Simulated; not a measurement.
# What goes wrong in a band-gap calculation: LaRhO3 (Pnma)

How do typical input mistakes show in the output? The test case is LaRhO3 (Pnma).

Program: an electronic-structure code. Level of theory: DFT, LDA, plane waves, PAW. Results are calculated unless marked as measured.

In doubt: too few empty bands were carried (step 6), so the values of those runs are not to be relied on.

### Step 1. Starting point

Symmetry: Pnma, No. 62, orthorhombic system. Conventional cell: a = 5.700 Å, b = 7.897 Å, c = 5.524 Å, α = 90.00°, β = 90.00°, γ = 90.00°. Nearest to La lie 8 O at 2.37 to 2.75 Å. Nearest to Rh lie 6 O at 2.04 to 2.07 Å. Nearest to O lie 2 Rh at 2.05 to 2.07 Å and 3 La at 2.40 to 2.75 Å. O has 2 Rh at 2.04 Å and 2 La at 2.37 to 2.48 Å nearest. Farther neighbours and most contacts between anions are not listed.

The cell and positions come from the Crystallography Open Database and are kept as given unless a step says otherwise. Spin-orbit coupling is left out unless a step names it. The default PAW set here is soft_2. Its files were made with PBE.

### Step 2. The sound run: LDA bands

The cheap functional maps the bands first; the places of the edges decide which points the dearer methods must see.

input.yaml reads:

```yaml
crystal:
  lattice:
    - [5.7005, 0.0, 0.0]
    - [0.0, 7.8968, 0.0]
    - [0.0, 0.0, 5.5242]
  atoms:
    - { symbol: La, position: [0.44296, 0.25, 0.51397] }
    - { symbol: La, position: [0.05704, 0.75, 0.01397] }
    - { symbol: La, position: [0.94296, 0.25, 0.98603] }
    - { symbol: La, position: [0.55704, 0.75, 0.48603] }
    - { symbol: Rh, position: [0.0, 0.0, 0.5] }
    - { symbol: Rh, position: [0.5, 0.0, 0.0] }
    - { symbol: Rh, position: [0.5, 0.5, 0.0] }
    - { symbol: Rh, position: [0.0, 0.5, 0.5] }
    - { symbol: O, position: [0.2022, 0.0475, 0.803] }
    - { symbol: O, position: [0.2978, 0.9525, 0.303] }
    - { symbol: O, position: [0.7022, 0.4525, 0.697] }
    - { symbol: O, position: [0.7978, 0.5475, 0.197] }
    - { symbol: O, position: [0.7978, 0.9525, 0.197] }
    - { symbol: O, position: [0.7022, 0.0475, 0.697] }
    - { symbol: O, position: [0.2978, 0.5475, 0.303] }
    - { symbol: O, position: [0.2022, 0.4525, 0.803] }
    - { symbol: O, position: [0.0204, 0.25, 0.4082] }
    - { symbol: O, position: [0.4796, 0.75, 0.9082] }
    - { symbol: O, position: [0.5204, 0.25, 0.0918] }
    - { symbol: O, position: [0.9796, 0.75, 0.5918] }
kpoints:
  mp_grid: { grid: [4, 4, 4] }
  band_path:
    path:
      - [[0.0, 0.0, 0.0], [0.5, 0.0, 0.0], [0.5, 0.5, 0.0], [0.0, 0.5, 0.0], [0.0, 0.0, 0.0], [0.0, 0.0, 0.5], [0.5, 0.0, 0.5], [0.5, 0.5, 0.5], [0.0, 0.5, 0.5], [0.0, 0.0, 0.5]]
      - [[0.5, 0.0, 0.0], [0.5, 0.0, 0.5]]
      - [[0.0, 0.5, 0.0], [0.0, 0.5, 0.5]]
      - [[0.5, 0.5, 0.0], [0.5, 0.5, 0.5]]
    npoints: 10
hamiltonian:
  xc: lda
scf:
  occupations: { method: fermi_dirac, width: 0.02 }
  n_extra_bands: 10
output:
  eigenvalues: true
```

Command:

```bash
> dft run input.yaml --threads 24 --pin off --max-ram 82944MiB --backend cuda --events-out ev --progress --plain --runs-dir out --devices 1 --max-vram 78GiB
```

Numbers of over 12 decimals in the logs are rounded to 6 here.

The log of the run:

```text
scf.n_extra_bands = 10 over 92 filled bands (N_el = 184.0): the run solves 102 bands
GPUs: using 1 of 1 available (devices: 1).
Engine: dft, aarch64-unknown-linux-gnu
Pseudopotentials: kind: paw
Pseudopotential: La, paw, valence charge 11, recommended cutoff 420 eV (normal), La.paw
Pseudopotential: Rh, paw, valence charge 17, recommended cutoff 420 eV (normal), Rh.paw
Pseudopotential: O, paw, valence charge 6, recommended cutoff 420 eV (normal), O.paw
Functional definition: SPW92
  exchange = slater_x
  correlation = pw_c
concurrent solve slots: 14 of 24 are kept, ahead of what memory takes: no pass of the eigensolver takes more rounds on 14
device memory: the entry about to start is reckoned to put 12.9 GiB on a device that reports 142.6 GiB free (of which the cap on the GPU budget leaves the run 78.0 GiB)
GPU FFT provider: cuFFT
GPU libraries: cuBLAS 13.8.1, cuFFT 12.4.0, cuSOLVER 12.3.2
GPU matrix products: emulated (plane waves: as basis.precision tells), large ones in fixed point in workspaces of 1.00 GiB
Crystal: 20 atoms, lattice volume = 248.676 Å³
Basis set: ecut = 420 eV, 4875 PW (Γ)
Bands: 102, of which v1, the nominal top of the filled ones, is band 92 counted from 1 (91 counted from 0)
Symmetry: 8 space group operations
Space group: Pnma (ITA 62), of the structure as read, at distance tolerance 6.3e-5 Å
k-points: 27 of 64
Non-local potential: La, projectors of the file, l = 0: 3, l = 1: 2, l = 2: 2, l = 3: 3
Non-local potential: Rh, projectors of the file, l = 0: 3, l = 1: 2, l = 2: 2, l = 3: 1
Non-local potential: O, projectors of the file, l = 0: 2, l = 1: 2, l = 2: 1
PAW form: soft (Blöchl's): semilocal exchange-correlation on the pseudo side does not see the compensation charge
PAW frozen core: La, regenerated for the run's functional, and the local potential with it (the file was generated under x = pbe(κ = 0.804, μ = 0.219515), c = pbe(β = 0.066725))
PAW frozen core: Rh, regenerated for the run's functional, and the local potential with it (the file was generated under x = pbe(κ = 0.804, μ = 0.219515), c = pbe(β = 0.066725))
PAW frozen core: O, regenerated for the run's functional, and the local potential with it (the file was generated under x = pbe(κ = 0.804, μ = 0.219515), c = pbe(β = 0.066725))
PAW one-centre angular grid: La, 590 points (default); XC on 64 Gauss nodes
PAW one-centre angular grid: Rh, 590 points (default); XC on 64 Gauss nodes
PAW one-centre angular grid: O, 110 points (default); XC on 64 Gauss nodes
Initial density: superposition of atomic densities (neutral atoms: chi_scale 0, normalization atom), corrected by the library's trained network
Initial wavefunctions: pseudopotential atomic-orbital guess
GPU buffer pool allocated for 86400 grid points (all kernels)
GPU transforms: local potential and band sums: pruned to the plane-wave sphere, on 40×54×40
Functional: x = slater, c = lda
SCF iter   1: F=—  HF=-56096.531598 eV  |F-HF|=—  |Δ(HF+E_count)|=         —  Δρ=1.82e-2  dr2=7.16e-1  ethr=1.77e-3  ⟨swp⟩=6.7  Hψ=10413  notcnv=0
preconditioner: auto → Resta (q_TF=auto, 2.595 Å⁻¹)  ε∞=8.9  [insulator: Δε(μ)=0.559 eV  Ē_g=10.023 eV  σ=0.020 eV  W_gap=1.00  n_scr=66 (ndim 8)  ℏωp=28.3 eV  f_vac=0.000  D(μ)=0.00/eV (n_scr^D=0)  ε∞_Penn≈8.9]
SCF iter   2: F=—  HF=-56096.362062 eV  |F-HF|=—  |Δ(HF+E_count)|=   1.70e-1  Δρ=5.16e-3  dr2=3.19e-2  ethr=3.89e-4  ⟨swp⟩=3.6  Hψ=5100  notcnv=0  defer=96
SCF iter   3: F=—  HF=-56096.353926 eV  |F-HF|=—  |Δ(HF+E_count)|=   8.14e-3  Δρ=2.38e-3  dr2=6.34e-3  ethr=1.73e-5  ⟨swp⟩=2.6  Hψ=5284  notcnv=0  defer=96
SCF iter   4: F=—  HF=-56096.352195 eV  |F-HF|=—  |Δ(HF+E_count)|=   1.73e-3  Δρ=2.42e-4  dr2=1.37e-4  ethr=3.44e-6  ⟨swp⟩=2.5  Hψ=4698  notcnv=0  defer=96
SCF iter   5: F=—  HF=-56096.351861 eV  |F-HF|=—  |Δ(HF+E_count)|=   3.35e-4  Δρ=5.68e-5  dr2=9.17e-6  ethr=7.44e-8  ⟨swp⟩=2.6  Hψ=4662  notcnv=0  defer=96
SCF iter   6: F=—  HF=-56096.352252 eV  |F-HF|=—  |Δ(HF+E_count)|=   3.92e-4  Δρ=1.72e-5  dr2=5.99e-7  ethr=4.99e-9  ⟨swp⟩=2.1  Hψ=4221  notcnv=0  defer=96
SCF iter   7: F=-56096.352252 eV  HF=-56096.352252 eV  |F-HF|=4.66e-8  |Δ(HF+E_count)|=   8.02e-8  Δρ=4.89e-6  dr2=7.99e-8  ethr=5.43e-11  ⟨swp⟩=18.3  Hψ=11064  notcnv=0
SCF 1 converged in 7 iterations: F = -56096.352252 eV  dr2 = 7.99e-8
[...]
device memory: the entry about to start is reckoned to put 28.6 GiB on a device that reports 142.6 GiB free (of which the cap on the GPU budget leaves the run 78.0 GiB)
NSCF: frozen V_eff on 124 k-points, pencils in batches of 32, up to order 452
SCF converged after 7 iterations
Free energy (F): -56096.352252 eV
Harris-Foulkes:  -56096.352252 eV  (|F-HF|=4.66e-8)
Internal energy: -56096.352252 eV  (E = F + TS)
E sigma→0 (E₀):  -56096.352252 eV
Entropy (-TS):   -0.000000 eV (-0.000 meV/atom)
Fermi energy:    13.950270 eV
--- Per-component energies (eV) ---
  E_band       = -639.348709
  E_kinetic    = 5146.465232
  E_local      = -13767.541704  (includes V_loc(G=0)·N_el)
  E_nonlocal   = 2445.069893
  E_hartree    = 5081.835826
  E_xc         = -2304.693896
  E_vxc        = -2819.482978  (∫ρ·V_xc dr)
  E_paw        = -36598.102235  (= ΣΔE_a)
  E_vpaw       = -1807.582330  (= ΣTr[D̂ρ^β])
  E_aug_tail   = 0.034103  (compensation charges beyond the density's cutoff)
  E_ewald      = -16104.363323
  E_core_change = 4.943852  (= ΣΔE_core)
  E_smearing   = -0.000000  (= −TS)
  E_closure    = -0.000000  (closes the sum)
  Σ components = -56096.352252   (vs F -56096.352252, Δ=0.00e0)
--- Band table (eV; the first three rows and the last of 27) ---
  k-point 0: bands = [... 88 lower, 13.0774, 13.2335, 13.4773, 13.7052, 14.2386, 14.2729, 14.3867, 14.6968, ... 6 higher]
  k-point 1: bands = [... 88 lower, 13.1624, 13.3027, 13.4320, 13.5875, 14.3828, 14.4141, 14.4579, 14.6297, ... 6 higher]
  k-point 2: bands = [... 88 lower, 13.0316, 13.0316, 13.4723, 13.4723, 14.4782, 14.4782, 15.5350, 15.5350, ... 6 higher]
  k-point 26: bands = [... 88 lower, 13.3228, 13.3228, 13.3228, 13.3228, 14.4829, 14.4829, 14.4829, 14.4829, ... 6 higher]
```

It took 3.4 s on 1 × NVIDIA GB200 (shared by 2 runs) with 24 threads of Arm Neoverse V2, shared host; peak memory 1.1 GiB; 10 s of CPU time.

In the SCF lines HF is the Harris–Foulkes energy and dr2 the Hartree energy of the density residual, in eV; the loop may stop once dr2 is under the threshold and the program's other checks hold. Hψ counts applications of the Hamiltonian.

Numbers from this step:

```yaml
filled_bands: 92
gap: 0.5244 eV
valence_top_at: Γ
conduction_bottom_at: k = (0.000, 0.300, 0.000)
least_direct_gap: 0.5334 eV
```

The gap is indirect, with the least direct gap 0.009 eV higher.

### Step 3. Faulty input 1

input.yaml, as its differences from that of step 2:

```diff
@@ -28,9 +28,2 @@
   mp_grid: { grid: [4, 4, 4] }
-  band_path:
-    path:
-      - [[0.0, 0.0, 0.0], [0.5, 0.0, 0.0], [0.5, 0.5, 0.0], [0.0, 0.5, 0.0], [0.0, 0.0, 0.0], [0.0, 0.0, 0.5], [0.5, 0.0, 0.5], [0.5, 0.5, 0.5], [0.0, 0.5, 0.5], [0.0, 0.0, 0.5]]
-      - [[0.5, 0.0, 0.0], [0.5, 0.0, 0.5]]
-      - [[0.0, 0.5, 0.0], [0.0, 0.5, 0.5]]
-      - [[0.5, 0.5, 0.0], [0.5, 0.5, 0.5]]
-    npoints: 10
 hamiltonian:
@@ -38,3 +31,3 @@
 scf:
-  occupations: { method: fermi_dirac, width: 0.02 }
+  occupations: { method: fixed }
   n_extra_bands: 10
@@ -42 +35,3 @@
   eigenvalues: true
+basis:
+  ENCUT: 500
```

The log of the run:

```text
Error: YAML parse error: error: line 37 column 3: unknown field `ENCUT`, expected one of ecutwfc, ecutrho_ratio, smooth_cutoff_half_width, xc_grid, low_memory, fft_grid_basis, precision, gaussian, splines
  --> <input>:37:3
   |
35 |   eigenvalues: true
36 | basis:
37 |   ENCUT: 500
   |   ^ unknown field `ENCUT`, expected one of ecutwfc, ecutrho_ratio, smooth_cutoff_half_width, xc_grid, low_memory, fft_grid_basis, precision, gaussian, splines
```

It took 0.03 s on 24 threads; peak memory 0.018 GiB.

Q: What is the fault?

The run ended with an error.

The program's message: “Error: YAML parse error: error: line 37 column 3: unknown field `ENCUT`, expected one of ecutwfc, ecutrho_ratio, smooth_cutoff_half_width, xc_grid, low_memory, fft_grid_basis, precision, gaussian, spl …”

The fault: a key or word of another program. The word belongs to another program; here the wavefunction cutoff is basis.ecutwfc, the mesh kpoints.mp_grid and the screened hybrid hse06.

### Step 4. Faulty input 2

input.yaml, as its differences from that of step 3:

```diff
@@ -27,3 +27,3 @@
 kpoints:
-  mp_grid: { grid: [4, 4, 4] }
+  mp_grid: { grid: [3, 3, 3] }
 hamiltonian:
@@ -31,3 +31,3 @@
 scf:
-  occupations: { method: fixed }
+  occupations: { method: fermi_dirac, width: 0.02 }
   n_extra_bands: 10
@@ -35,3 +35 @@
   eigenvalues: true
-basis:
-  ENCUT: 500
```

The log of the run:

```text
[...]
GPUs: using 1 of 1 available (devices: 1).
[...]
GPU FFT provider: cuFFT
GPU libraries: cuBLAS 13.8.1, cuFFT 12.4.0, cuSOLVER 12.3.2
[...]
Crystal: 20 atoms, lattice volume = 248.676 Å³
Basis set: ecut = 420 eV, 4875 PW (Γ)
Bands: 102, of which v1, the nominal top of the filled ones, is band 92 counted from 1 (91 counted from 0)
[... 1 set-up line left out ...]
[...]
k-points: 8 of 27
[...]
GPU buffer pool allocated for 86400 grid points (all kernels)
[...]
SCF iter   1: F=—  HF=-56096.533067 eV  |F-HF|=—  |Δ(HF+E_count)|=         —  Δρ=1.81e-2  dr2=7.18e-1  ethr=1.77e-3  ⟨swp⟩=7.1  Hψ=3153  notcnv=0
[...]
SCF iter   7: F=-56096.353738 eV  HF=-56096.353738 eV  |F-HF|=4.07e-8  |Δ(HF+E_count)|=   6.40e-8  Δρ=4.74e-6  dr2=6.97e-8  ethr=5.43e-11  ⟨swp⟩=18.8  Hψ=3425  notcnv=0
SCF 1 converged in 7 iterations: F = -56096.353738 eV  dr2 = 6.97e-8
[...]
SCF converged after 7 iterations
Free energy (F): -56096.353738 eV
[...]
Internal energy: -56096.353738 eV  (E = F + TS)
E sigma→0 (E₀):  -56096.353738 eV
Entropy (-TS):   -0.000000 eV (-0.000 meV/atom)
Fermi energy:    13.953531 eV
[...]
--- Band table (eV; the first three rows and the last of 8) ---
  k-point 0: bands = [... 88 lower, 13.0774, 13.2349, 13.4767, 13.7048, 14.2405, 14.2754, 14.3883, 14.6985, ... 6 higher]
  k-point 1: bands = [... 88 lower, 13.1543, 13.3291, 13.3534, 13.5713, 14.4000, 14.5701, 14.7008, 14.7418, ... 6 higher]
  k-point 2: bands = [... 88 lower, 13.2279, 13.3239, 13.4614, 13.5630, 14.2322, 14.2711, 14.5344, 15.3171, ... 6 higher]
  k-point 7: bands = [... 88 lower, 13.0756, 13.2092, 13.3393, 13.4117, 14.3476, 14.5253, 14.6907, 15.1653, ... 6 higher]
```

Wall time 1.3 s (1 × NVIDIA GB200 (shared by 2 runs) with 24 threads); peak memory 1 GiB; 2.8 s of CPU time.

It printed:

* Fermi energy: 13.95 eV
* gap: 0.5275 eV
* least direct gap: 0.5358 eV

What is the fault?

The run ended normally, though the input holds a fault or crude settings.

The fault: gap read off a coarse mesh, no band path. The gap is then the least over a few points, which may miss the edges; the density is rough too. The gap by band count reads 0.53 eV against 0.52 eV.

### Step 5. Faulty input 3

input.yaml, as its differences from that of step 4:

```diff
@@ -27,3 +27,15 @@
 kpoints:
-  mp_grid: { grid: [3, 3, 3] }
+  mp_grid: { grid: [4, 4, 4] }
+  band_path:
+    path:
+      - [0.0, 0.0, 0.0]
+      - [0.5, 0.0, 0.0]
+      - [0.5, 0.5, 0.0]
+      - [0.0, 0.5, 0.0]
+      - [0.0, 0.0, 0.5]
+      - [0.5, 0.0, 0.5]
+      - [0.5, 0.5, 0.5]
+      - [0.0, 0.5, 0.5]
+      - [0.0, 0.3, 0.0]
+    npoints: 1
 hamiltonian:
@@ -31,4 +43,5 @@
 scf:
-  occupations: { method: fermi_dirac, width: 0.02 }
+  occupations: { method: fixed }
   n_extra_bands: 10
+  max_iter: 2
 output:
```

The log of the run:

```text
scf.n_extra_bands = 10 over 92 filled bands (N_el = 184.0): the run solves 102 bands
GPUs: using 1 of 1 available (devices: 1).
[... 8 set-up lines left out ...]
concurrent solve slots: 14 of 24 are kept, ahead of what memory takes: no pass of the eigensolver takes more rounds on 14
device memory: the entry about to start is reckoned to put 12.9 GiB on a device that reports 142.6 GiB free (of which the cap on the GPU budget leaves the run 78.0 GiB)
GPU FFT provider: cuFFT
GPU libraries: cuBLAS 13.8.1, cuFFT 12.4.0, cuSOLVER 12.3.2
GPU matrix products: emulated (plane waves: as basis.precision tells), large ones in fixed point in workspaces of 1.00 GiB
Crystal: 20 atoms, lattice volume = 248.676 Å³
Basis set: ecut = 420 eV, 4875 PW (Γ)
Bands: 102, of which v1, the nominal top of the filled ones, is band 92 counted from 1 (91 counted from 0)
[... 2 set-up lines left out ...]
k-points: 27 of 64
[... 12 set-up lines left out ...]
GPU buffer pool allocated for 86400 grid points (all kernels)
GPU transforms: local potential and band sums: pruned to the plane-wave sphere, on 40×54×40
[... 1 set-up line left out ...]
SCF iter   1: F=—  HF=-56096.533829 eV  |F-HF|=—  |Δ(HF+E_count)|=         —  Δρ=1.83e-2  dr2=7.25e-1  ethr=1.77e-3  ⟨swp⟩=16.1  Hψ=30932  notcnv=0
preconditioner: auto → Resta (q_TF=auto, 2.595 Å⁻¹)  ε∞=8.9  [insulator: Δε(μ)=0.559 eV  Ē_g=10.023 eV  n_scr=66 (ndim 8)  ℏωp=28.3 eV  f_vac=0.000  ε∞_Penn≈8.9]
SCF iter   2: F=—  HF=-56096.367984 eV  |F-HF|=—  |Δ(HF+E_count)|=   1.66e-1  Δρ=6.66e-3  dr2=6.54e-2  ethr=3.94e-4  ⟨swp⟩=14.8  Hψ=20014  notcnv=0
Error: did not converge after 2 iterations: dr2 = 6.54e-2 (threshold 1.00e-7), under the density mixer `msr1`, which `scf.mixing.algorithm: auto` chose by the deck's other keys (type `scf.mixing.algorithm: msr1` to keep it); at k-index 0, counted from 0 in this SCF's own list of k-points, the highest band that the last eigensolve's fill by count filled, 13.766475 eV, and the lowest that it left empty, 14.319964 eV, l [...]
```

The job ended after 1.3 s (1 × NVIDIA GB200 (shared by 2 runs) with 24 threads; peak memory 1 GiB).

Q: What is the fault?

No converged result was reached; the numbers in the log don't describe the system.

The program's message: “Error: did not converge after 2 iterations: dr2 = 6.54e-2 (threshold 1.00e-7), under the density mixer `msr1`, which `scf.mixing.algorithm: auto` chose by the deck's other keys (type `scf.mixing.algor …”

The fault: too few SCF iterations. The loop ends before the density is self-consistent.

### Step 6. Faulty input 4

input.yaml, as its differences from that of step 5:

```diff
@@ -43,5 +43,4 @@
 scf:
-  occupations: { method: fixed }
-  n_extra_bands: 10
-  max_iter: 2
+  occupations: { method: fermi_dirac, width: 1.5 }
+  n_extra_bands: 48
 output:
```

The log of the run:

```text
[...]
GPUs: using 1 of 1 available (devices: 1).
[...]
Crystal: 20 atoms, lattice volume = 248.676 Å³
Basis set: ecut = 420 eV, 4875 PW (Γ)
Bands: 140, of which v1, the nominal top of the filled ones, is band 92 counted from 1 (91 counted from 0)
[... 1 set-up line left out ...]
[...]
k-points: 27 of 64
[...]
SCF iter   1: F=—  HF=-56136.607508 eV  |F-HF|=—  |Δ(HF+E_count)|=         —  Δρ=1.62e-1  dr2=8.97e1  ethr=1.77e-3  ⟨swp⟩=4.7  Hψ=12154  notcnv=0
[...]
SCF iter   9: F=-56127.592502 eV  HF=-56127.592502 eV  |F-HF|=3.26e-8  |Δ(HF+E_count)|=   8.85e-8  Δρ=3.35e-6  dr2=4.55e-8  ethr=5.43e-11  ⟨swp⟩=4.0  Hψ=9802  notcnv=0
WARN: the bands leave out some 1.270e-1 electrons a cell, over the threshold 1e-3 (by scf.eigensolver.empty_state_threshold): the first level above them, at 20.5834 eV, would hold 2.938e-2 of 2 at k-index 4, k = (0.0000, 0.2500, 0.2500) — raise scf.n_extra_bands (try 191 bands in all)
SCF 1 converged in 9 iterations: F = -56127.592502 eV  dr2 = 4.55e-8
[...]
NSCF: frozen V_eff on 9 k-points
SCF converged after 9 iterations
Free energy (F): -56127.592502 eV
[...]
Internal energy: -56061.202286 eV  (E = F + TS)
E sigma→0 (E₀):  -56094.397394 eV
Entropy (-TS):   -66.390215 eV (-3319.511 meV/atom)
Fermi energy:    14.274992 eV
[...]
--- Band table (eV; the first three rows and the last of 27) ---
[...]
```

Wall time 1.8 s (1 × NVIDIA GB200 (shared by 2 runs) with 24 threads); peak memory 1.1 GiB.

It printed:

* Fermi energy: 14.27 eV
* gap: 0.6652 eV
* least direct gap: 0.6683 eV

Question: What is wrong here?

The run ended normally, though the input holds a fault or crude settings.

The fault: smearing of electronvolts. Such a width moves electrons across the gap and changes the density. The gap by band count reads 0.67 eV against 0.52 eV.

### Step 7. Summary of results

```
sound run                                : gap 0.52 eV
a key or word of another program         : refused
gap read off a coarse mesh, no band path : converged, gap 0.53 eV
too few SCF iterations                   : not converged
smearing of electronvolts                : converged, gap 0.67 eV
```

**Reading.** 2 of the 4 faulty inputs ran to the end and printed a gap: a normal exit is no proof of a sound input, and warnings, forces and pressure in the log are worth a look. One did no harm to the gap here: gap read off a coarse mesh, no band path.

[Paths, hosts, dates, memory and timing lines, banners, echoed tables and standing remarks are left out of the program output.]

[Logs are printed without paths, hosts, clocks, repeated set-up lines and the standing remarks that a program may print on its own settings, such as how far it seeks lower states.]

[Runs of the session that timed out or met a known fault of the program may be left out.]

[Cells called generated may have been cut or substituted from an entry of the Crystallography Open Database or the Materials Project.]

[Hosts, paths, dates, database ids (printed as entryN), source tags and the programs' standing remarks are cut or masked in the printed files.]
